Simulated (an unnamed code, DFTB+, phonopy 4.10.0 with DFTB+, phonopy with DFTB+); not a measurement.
# ZnCdS2 (P-4m2): cheap methods against DFT phonons, part 2 of 3

Wanted: phonons of ZnCdS2 (P-4m2) from tight binding beside DFT.

unnamed code; DFT LDA, scalar-relativistic, plane waves, PAW (first level; the others are named where they enter).

So far, highest frequency (cm⁻¹): step 5 (reference phonons by linear response, LDA) 328; step 8 (from forces to phonons, DFTB+ GFN1-xTB) 303.

## 10. The level's own cell, DFTB+ GFN1-xTB

A level has its own equilibrium cell, which is sought here; levels that aren't relaxed below take the first one's cell. 

The input, relax.py:

```python
import os
import numpy as np
from ase.io import read, write
from ase.units import Rydberg
from ase.calculators.dftb import Dftb
from ase.constraints import FixSymmetry
from ase.optimize import BFGS
from ase.filters import FrechetCellFilter

def calculator(label):
    return Dftb(label=label, directory=label, kpts={'size': (8, 8, 4), 'gamma': True}, Hamiltonian_='xTB', Hamiltonian_Method='GFN1-xTB', Hamiltonian_SCCTolerance=1e-8, Hamiltonian_MaxSCCIterations=200, Hamiltonian_Filling='Fermi { Temperature [K] = 300 }', Hamiltonian_Mixer='Broyden { MixingParameter = 0.1 }')

atoms = read('POSCAR')
atoms.set_constraint(FixSymmetry(atoms))
atoms.calc = calculator('relax')
opt = BFGS(FrechetCellFilter(atoms), trajectory='relax.traj')
if not opt.run(fmax=0.002, steps=60):
    raise RuntimeError('relaxation not converged')
print('cell', atoms.cell.cellpar().round(4), 'volume per atom', round(atoms.get_volume() / len(atoms), 4))
atoms.set_constraint()
if not os.environ.get('OMPI_COMM_WORLD_RANK', '0').strip('0'):
    write('POSCAR_relaxed', atoms, format='vasp', direct=True, parallel=False)
```

The input, POSCAR:

```
Zn Cd S 
 1.0000000000000000
     3.8828895693904655    0.0000000000000000    0.0000000000000000
     0.0000000000000000    3.8828895693904655    0.0000000000000000
     0.0000000000000000    0.0000000000000000    5.5896413569025798
 Zn  Cd  S  
   1   1   2
Direct
  0.0000000000000000  0.0000000000000000  0.5000000000000000
  0.4999999999999999  0.4999999999999999  0.0000000000000000
  0.4999999999999999  0.0000000000000000  0.2755623065682073
 -0.0000000000000000  0.4999999999999999  0.7244376934317924
```

Run with:

```
OMP_NUM_THREADS=2 python relax.py
```

Relaxation path (22 of 23):

```tsv
step	energy less that of the first step (eV)	largest force (eV/Å)	volume (Å³)
1	0.0000	0.2187	84.27
2	-0.0386	0.1860	85.14
3	-0.2269	0.1083	93.44
4	-0.2359	0.1547	95.44
5	-0.2380	0.1602	96.28
6	-0.2407	0.1433	97.26
7	-0.2436	0.0902	98.07
8	-0.2461	0.0140	98.17
9	-0.2477	0.0474	97.54
10	-0.2482	0.0628	97.04
11	-0.2490	0.0709	96.60
13	-0.2544	0.0775	94.73
14	-0.2608	0.0823	94.62
15	-0.2762	0.1247	95.40
16	-0.2273	0.5823	95.86
17	-0.2836	0.1125	96.13
18	-0.2880	0.0329	95.83
19	-0.2598	0.2592	97.18
20	-0.2904	0.0343	96.06
21	-0.2909	0.0118	96.00
22	-0.2910	0.0011	96.01
23	-0.2910	0.0001	96.00
```

```tsv
cell as run	before	after	change
a (Å)	3.883	3.892	+0.2 %
b (Å)	3.883	3.892	+0.2 %
c (Å)	5.590	6.339	+13.4 %
volume (Å³/atom)	21.07	24.00	+13.9 %
```

The atoms that moved most (Å, as changes of fractional coordinates times the final cell):

```tsv
atom	dx	dy	dz	length
S4	0.000	0.000	0.065	0.065
S3	0.000	0.000	-0.065	0.065
```

The relaxed structure:

```cif
data_structure
_symmetry_space_group_name_H-M 'P 1'
_symmetry_Int_Tables_number 1
_cell_length_a 3.8916
_cell_length_b 3.8916
_cell_length_c 6.3390
_cell_angle_alpha 90.000
_cell_angle_beta 90.000
_cell_angle_gamma 90.000
_cell_volume 96.00
loop_
_atom_site_label
_atom_site_type_symbol
_atom_site_fract_x
_atom_site_fract_y
_atom_site_fract_z
_atom_site_occupancy
Zn1 Zn 0.00000 0.00000 0.50000 1
Cd2 Cd 0.50000 0.50000 0.00000 1
S3 S 0.50000 0.00000 0.26527 1
S4 S 0.00000 0.50000 0.73473 1
```

Worked out from the results:

```
volume per atom : 24.00 Å³
```

Its volume is 13.9 % above that of the first level.

## 11. Forces on displaced supercells, DFTB+ GFN1-xTB (own cell)

The input, forces.py:

```python
import os
import numpy as np
from ase.io import read, write
from ase.units import Rydberg
from ase.calculators.dftb import Dftb
from glob import glob

def calculator(label):
    return Dftb(label=label, directory=label, kpts={'size': (3, 3, 2), 'gamma': True}, Hamiltonian_='xTB', Hamiltonian_Method='GFN1-xTB', Hamiltonian_SCCTolerance=1e-8, Hamiltonian_MaxSCCIterations=200, Hamiltonian_Filling='Fermi { Temperature [K] = 300 }', Hamiltonian_Mixer='Broyden { MixingParameter = 0.1 }')

forces = []
for name in sorted(glob('POSCAR-*')):
    atoms = read(name, format='vasp')
    atoms.calc = calculator(name.replace('POSCAR', 'disp'))
    forces.append(atoms.get_forces())
    print(name, 'energy', round(atoms.get_potential_energy(), 6), 'eV  largest force', round(float(abs(forces[-1]).max()), 5), 'eV/A', flush=True)
np.save('forces.npy', np.array(forces))
```

The input, POSCAR:

```
Zn Cd S 
 1.0000000000000000
     3.8915961000000001    0.0000000000000000    0.0000000000000000
     0.0000000000000000    3.8915961000000001    0.0000000000000000
     0.0000000000000000    0.0000000000000000    6.3389775000000004
 Zn  Cd  S  
   1   1   2
Direct
  0.0000000000000000  0.0000000000000000  0.5000000000000000
  0.5000000000000000  0.5000000000000000  0.0000000000000000
  0.5000000000000000  0.0000000000000000  0.2652695000000000
  0.0000000000000000  0.5000000000000000  0.7347305000000001
```

The input, displace.py:

```python
import phonopy
from phonopy.interface.calculator import read_crystal_structure, write_supercells_with_displacements
cell, info = read_crystal_structure('POSCAR', interface_mode='vasp')
ph = phonopy.Phonopy(cell, supercell_matrix=[3, 3, 2], primitive_matrix='P')
ph.generate_displacements(distance=0.01)
write_supercells_with_displacements('vasp', ph.supercell, ph.supercells_with_displacements)
ph.save('phonopy_disp.yaml')
print(len(ph.supercells_with_displacements), 'displaced supercells of', len(ph.supercell), 'atoms')
```

Run with:

```
python displace.py
OMP_NUM_THREADS=2 python forces.py
```

The largest force components lie between 0.034 and 0.040 eV/Å.

## 12. From forces to phonons, DFTB+ GFN1-xTB (own cell)

The input, phonons.py:

```python
import numpy as np
import phonopy

ph = phonopy.load('phonopy_disp.yaml', produce_fc=False, is_nac=False)
f = np.load('forces.npy')
ph.forces = f - f.mean(axis=1, keepdims=True)
ph.produce_force_constants()
ph.symmetrize_force_constants()
ph.run_mesh([3, 3, 2], is_gamma_center=True)
m = ph.get_mesh_dict()
for q, w, x in zip(m['qpoints'], m['weights'], m['frequencies']):
    print('q', np.round(q, 4), 'weight', w, 'THz', np.round(x, 3))
ph.run_mesh([15, 15, 15], is_gamma_center=True)
ph.run_thermal_properties(temperatures=[100, 300], cutoff_frequency=0.05)
for t, F, S, C in zip(*ph.thermal_properties.thermal_properties):
    print(f'T {t:.0f} K  F {F:.3f} kJ/mol  S {S:.3f} J/K/mol  Cv {C:.3f} J/K/mol')
```

Run with:

```
python phonons.py
```

Worked out from the results:

* share of modes beyond 3i cm⁻¹ on the dense interpolated mesh: 2.00e-4
* lowest frequency on the path: -9.927 cm⁻¹
* highest optical zone-centre mode (no LO-TO term): 247.2 cm⁻¹
* lowest optical zone-centre mode: 66.63 cm⁻¹
* lowest mode on the q mesh (acoustic ones at the zone centre apart): 34.16 cm⁻¹

No LO-TO term; unit eigenvectors of the mass-weighted matrix. Modes at Γ, with each element's share of the kinetic energy:

```tsv
mode	frequency (cm⁻¹)	Zn %	Cd %	S %
1	0.0	27	46	27
2	0.0	27	46	27
3	0.0	27	46	27
4	66.6	46	41	13
5	66.6	46	41	13
6	161.6	49	47	4
7	171.5	27	3	70
8	171.5	27	3	70
9	186.1	0	10	90
10	186.1	0	10	90
11	207.0	24	7	70
12	247.2	0	0	100
```

Displacements in mode 4 (66.6 cm⁻¹), the largest set to 1:
```
Zn1  0.00  1.00  0.00
Cd2  0.00 -0.72  0.00
S3   0.00 -0.23  0.00
S4   0.00  0.71  0.00
```

Displacements in mode 10 (186.1 cm⁻¹), the largest set to 1:
```
Zn1  0.00  0.02  0.00
Cd2  0.00 -0.19  0.00
S3   0.00  1.00  0.00
S4   0.00 -0.38  0.00
```

Frequencies (cm⁻¹) at each irreducible wavevector; negative means imaginary. Frequencies by wavevector:

```tsv
q (fractions)	star	mode 1	mode 2	mode 3	mode 4	mode 10	mode 11	mode 12
0 0 0	1	0	0	0	66.63	186.1	207	247.2
0.3333 0 0	4	34.16	61.17	67.94	80.03	221.2	232.1	246.1
0.3333 0.3333 0	4	64.71	74.27	79.11	103.8	217	221.2	239.8
0 0 -0.5	1	46.12	46.12	63.05	63.05	184.1	263.5	264.6
0.3333 0 -0.5	4	45.67	63.55	66.25	78	201.9	244.5	250.6
0.3333 0.3333 -0.5	4	66.16	68.44	74.83	98.29	219.1	229.6	238.4
```

Phonopy, no LO-TO term. Phonon branches along the path, in cm⁻¹:

```tsv
point	branch 1	branch 2	branch 3	branch 4	branch 9	branch 10	branch 11	branch 12
Γ	0	0	0	67	186	186	207	247
halfway	26	51	64	66	203	212	226	242
X	45	56	87	90	218	224	241	250
halfway	62	76	86	97	215	217	234	241
M	73	73	86	116	210	210	231	236
halfway	54	64	70	90	203	214	224	238
Γ	0	0	0	67	186	186	207	247
halfway	30	30	66	66	185	185	232	261
Z	46	46	63	63	184	184	264	265
halfway	46	60	63	78	196	200	246	254
R	46	64	72	76	195	198	248	249
halfway	60	74	74	90	201	210	239	240
A	73	73	79	108	215	220	221	236
halfway	59	60	73	88	198	209	235	245
Z	46	46	63	63	184	184	264	265
jump to X	45	56	87	90	218	224	241	250
halfway	45	60	79	80	208	210	247	248
R	46	64	72	76	195	198	248	249
jump to M	73	73	86	116	210	210	231	236
halfway	73	73	83	112	213	213	229	236
A	73	73	79	108	215	220	221	236
```

The phonon density of states has structure finer than the step of the table below, so its rows give means over 10 cm⁻¹, whole bins alone (the curve runs from -14.6 to 285 cm⁻¹). Peaks (cm⁻¹: height): Cd 47.5: 0.0412, 73.9: 0.0820, 141.6: 0.0174; S 66.3: 0.0168, 186.8: 0.0780, 213.1: 0.0918, 241.3: 0.0853; Zn 66.3: 0.0435, 141.6: 0.0738, 169.8: 0.0108.

Phonopy on the run's constants, 15x15x9 mesh, Gaussian sigma 2.1 cm-1. Phonon density of states against wavenumber; means over each step; values in 1/cm⁻¹/cell:

```tsv
wavenumber (cm⁻¹)	Cd	S	Zn
0	1.9e-4	1.2e-4	1.2e-4
10	3.4e-4	1.9e-4	1.9e-4
20	0.00185	9.4e-4	9.4e-4
30	0.00507	0.00208	0.00200
40	0.0192	0.00497	0.00364
50	0.0361	0.00654	0.00326
60	0.0375	0.00973	0.0179
70	0.0669	0.0153	0.0414
80	0.0502	0.00972	0.0251
90	0.0125	0.00407	0.0142
100	0.00344	0.00325	0.0155
110	0.00520	0.00295	0.0153
120	0.00400	0.00216	0.0123
130	0.00641	0.00241	0.0231
140	0.0140	0.00454	0.0582
150	0.00762	0.00301	0.0201
160	0.00162	0.00275	0.00299
170	3.2e-4	0.0267	0.00884
180	0.00390	0.0494	0.00663
190	0.00547	0.0691	0.00595
200	0.00480	0.0808	0.00684
210	0.00492	0.0811	0.00644
220	0.00189	0.0430	0.00252
230	0.00118	0.0437	0.00232
240	0.00289	0.0775	0.00258
250	0.00188	0.0455	0.00142
260	3.9e-4	0.00767	2.9e-4
270	3.7e-5	7.3e-4	3.4e-5
```

The thermal lines of the log leave the imaginary modes out and are not taken as results.

The top of the spectrum, reached at another wavevector, goes from 328 cm⁻¹ in the first level to 267 cm⁻¹, in a cell 13.9 % larger, which alone would push it that way.

## 13. The two compared: unnamed-code LDA and DFTB+ GFN1-xTB (own cell)

Modes are paired by rank here, not by symmetry.

Numbers from this step:

```yaml
root_mean_square_difference: 66.55 cm⁻¹
largest_difference: 117.5 cm⁻¹
```

The 12 of 69 modes that differ most. Frequencies side by side:

```tsv
q (reciprocal lattice)	mode	unnamed-code LDA (cm⁻¹)	DFTB+ GFN1-xTB (own cell) (cm⁻¹)
0 0 0	10	303.6	186.1
0 0 0	11	303.6	207
0 0 -0.5	7	273	170.2
0 0 -0.5	8	273	170.2
0 0 -0.5	9	294.1	184.1
0 0 -0.5	10	294.1	184.1
0 0.3333 0	7	267.6	167.8
0 0.3333 0	8	285.9	180.9
0 0.3333 -0.5	7	270.8	165.4
0 0.3333 -0.5	8	281.2	179.7
0.3333 0.3333 0	7	290.1	194.8
0.3333 0.3333 -0.5	11	323.1	229.6
```

Differences on the mesh leave out the acoustic modes at Γ and count each listed wavevector once.

The largest difference on the solved modes is 117.5 cm⁻¹, 36 % of the first level's highest frequency, between 304 and 186 cm⁻¹ as paired by rank.

## 14. Relaxing the cell, DFTB+ GFN2-xTB

A level has its own equilibrium cell, which is sought here; levels that aren't relaxed below take the first one's cell. Extended tight binding keeps a minimal basis and fitted matrix elements, to save cost against DFT; its parameters were fitted to molecules.

This step: GFN2-xTB tight binding, periodic (DFTB+ 25.1).

Changes to relax.py since step 10:

```diff
@@ -10,3 +10,3 @@
 def calculator(label):
-    return Dftb(label=label, directory=label, kpts={'size': (8, 8, 4), 'gamma': True}, Hamiltonian_='xTB', Hamiltonian_Method='GFN1-xTB', Hamiltonian_SCCTolerance=1e-8, Hamiltonian_MaxSCCIterations=200, Hamiltonian_Filling='Fermi { Temperature [K] = 300 }', Hamiltonian_Mixer='Broyden { MixingParameter = 0.1 }')
+    return Dftb(label=label, directory=label, kpts={'size': (8, 8, 4), 'gamma': True}, Hamiltonian_='xTB', Hamiltonian_Method='GFN2-xTB', Hamiltonian_SCCTolerance=1e-8, Hamiltonian_MaxSCCIterations=200, Hamiltonian_Filling='Fermi { Temperature [K] = 300 }', Hamiltonian_Mixer='Broyden { MixingParameter = 0.1 }')
```

The input, POSCAR:

```
Zn Cd S 
 1.0000000000000000
     3.8828895693904655    0.0000000000000000    0.0000000000000000
     0.0000000000000000    3.8828895693904655    0.0000000000000000
     0.0000000000000000    0.0000000000000000    5.5896413569025798
 Zn  Cd  S  
   1   1   2
Direct
  0.0000000000000000  0.0000000000000000  0.5000000000000000
  0.4999999999999999  0.4999999999999999  0.0000000000000000
  0.4999999999999999  0.0000000000000000  0.2755623065682073
 -0.0000000000000000  0.4999999999999999  0.7244376934317924
```

Run with:

```
OMP_NUM_THREADS=2 python relax.py
```

The run stopped without converging: “ase.calculators.calculator.CalculationFailed”.

The self-consistent cycle didn't settle within its iterations, so this level gives no phonons.

## 15. Atoms to rest in the given cell, DFTB+ IPEA1-xTB

This step: IPEA1-xTB tight binding, periodic (DFTB+ 25.1).

The input, relax.py:

```python
import os
import numpy as np
from ase.io import read, write
from ase.units import Rydberg
from ase.calculators.dftb import Dftb
from ase.constraints import FixSymmetry
from ase.optimize import BFGS

def calculator(label):
    return Dftb(label=label, directory=label, kpts={'size': (8, 8, 4), 'gamma': True}, Hamiltonian_='xTB', Hamiltonian_Method='IPEA1-xTB', Hamiltonian_SCCTolerance=1e-8, Hamiltonian_MaxSCCIterations=200, Hamiltonian_Filling='Fermi { Temperature [K] = 300 }', Hamiltonian_Mixer='Broyden { MixingParameter = 0.1 }')

atoms = read('POSCAR')
atoms.set_constraint(FixSymmetry(atoms))
atoms.calc = calculator('relax')
opt = BFGS(atoms, trajectory='relax.traj')
if not opt.run(fmax=0.002, steps=60):
    raise RuntimeError('relaxation not converged')
print('cell', atoms.cell.cellpar().round(4), 'volume per atom', round(atoms.get_volume() / len(atoms), 4))
atoms.set_constraint()
if not os.environ.get('OMPI_COMM_WORLD_RANK', '0').strip('0'):
    write('POSCAR_relaxed', atoms, format='vasp', direct=True, parallel=False)
```

POSCAR is that of step 14.

Run with:

```
OMP_NUM_THREADS=2 python relax.py
```

The steps of the relaxation:

```tsv
step	energy less that of the first step (eV)	largest force (eV/Å)
1	0.0000	0.5505
2	-0.0078	0.4417
3	-0.0218	0.0038
4	-0.0218	0.0000
```

The atoms that moved most (Å):

```tsv
atom	dx	dy	dz	length
S4	0.000	0.000	0.040	0.040
S3	0.000	0.000	-0.040	0.040
```

Final coordinates:

```cif
data_structure
_symmetry_space_group_name_H-M 'P 1'
_symmetry_Int_Tables_number 1
_cell_length_a 3.8829
_cell_length_b 3.8829
_cell_length_c 5.5896
_cell_angle_alpha 90.000
_cell_angle_beta 90.000
_cell_angle_gamma 90.000
_cell_volume 84.27
loop_
_atom_site_label
_atom_site_type_symbol
_atom_site_fract_x
_atom_site_fract_y
_atom_site_fract_z
_atom_site_occupancy
Zn1 Zn 0.00000 0.00000 0.50000 1
Cd2 Cd 0.50000 0.50000 0.00000 1
S3 S 0.50000 0.00000 0.26849 1
S4 S 0.00000 0.50000 0.73151 1
```

Numbers from this step:

* volume per atom: 21.07 Å³

The free energy falls by 5.5 meV an atom, and the optimiser's largest gradient ends at 2.7e-5 eV/Å.

## 16. Forces on displaced supercells, DFTB+ IPEA1-xTB

Changes to forces.py since step 11:

```diff
@@ -8,3 +8,3 @@
 def calculator(label):
-    return Dftb(label=label, directory=label, kpts={'size': (3, 3, 2), 'gamma': True}, Hamiltonian_='xTB', Hamiltonian_Method='GFN1-xTB', Hamiltonian_SCCTolerance=1e-8, Hamiltonian_MaxSCCIterations=200, Hamiltonian_Filling='Fermi { Temperature [K] = 300 }', Hamiltonian_Mixer='Broyden { MixingParameter = 0.1 }')
+    return Dftb(label=label, directory=label, kpts={'size': (3, 3, 2), 'gamma': True}, Hamiltonian_='xTB', Hamiltonian_Method='IPEA1-xTB', Hamiltonian_SCCTolerance=1e-8, Hamiltonian_MaxSCCIterations=200, Hamiltonian_Filling='Fermi { Temperature [K] = 300 }', Hamiltonian_Mixer='Broyden { MixingParameter = 0.1 }')
```

The input, POSCAR:

```
Zn Cd S 
 1.0000000000000000
     3.8828895999999999    0.0000000000000000    0.0000000000000000
     0.0000000000000000    3.8828895999999999    0.0000000000000000
     0.0000000000000000    0.0000000000000000    5.5896413999999988
 Zn  Cd  S  
   1   1   2
Direct
  0.0000000000000000  0.0000000000000000  0.4999999999999999
  0.5000000000000000  0.5000000000000000  0.0000000000000000
  0.5000000000000000  0.0000000000000000  0.2684887000000000
  0.0000000000000000  0.5000000000000000  0.7315112999999999
```

displace.py is that of step 11.

Run with:

```
python displace.py
OMP_NUM_THREADS=2 python forces.py
```

The largest force components lie between 0.068 and 0.085 eV/Å.

## 17. From forces to phonons, DFTB+ IPEA1-xTB

phonons.py is that of step 12.

Run with:

```
python phonons.py
```

Numbers from this step:

* share of modes beyond 3i cm⁻¹ on the dense interpolated mesh: 0
* mean frequency: 229.5 cm⁻¹
* Debye temperature (second moment): 479 K
* logarithmic mean frequency: 191.1 cm⁻¹
* lowest frequency on the path: 0 cm⁻¹
* highest optical zone-centre mode (no LO-TO term): 345.1 cm⁻¹
* lowest optical zone-centre mode: 98.61 cm⁻¹
* lowest mode on the q mesh (acoustic ones at the zone centre apart): 52.62 cm⁻¹
* zero-point energy per atom: 42.69 meV
* heat capacity at 300 K: 22.11 J/(mol atoms K)
* vibrational entropy at 300 K: 28.62 J/(mol atoms K)

[end of part 2 of 3]

[Host names and launcher messages were left out of these logs when they were recorded.]

[Logs are printed without paths, hosts, clocks, repeated set-up lines and the standing remarks that a program may print on its own settings, such as how far it seeks lower states.]

[Hosts, paths, dates, database ids (printed as entryN), source tags and the programs' standing remarks are cut or masked in the printed files.]
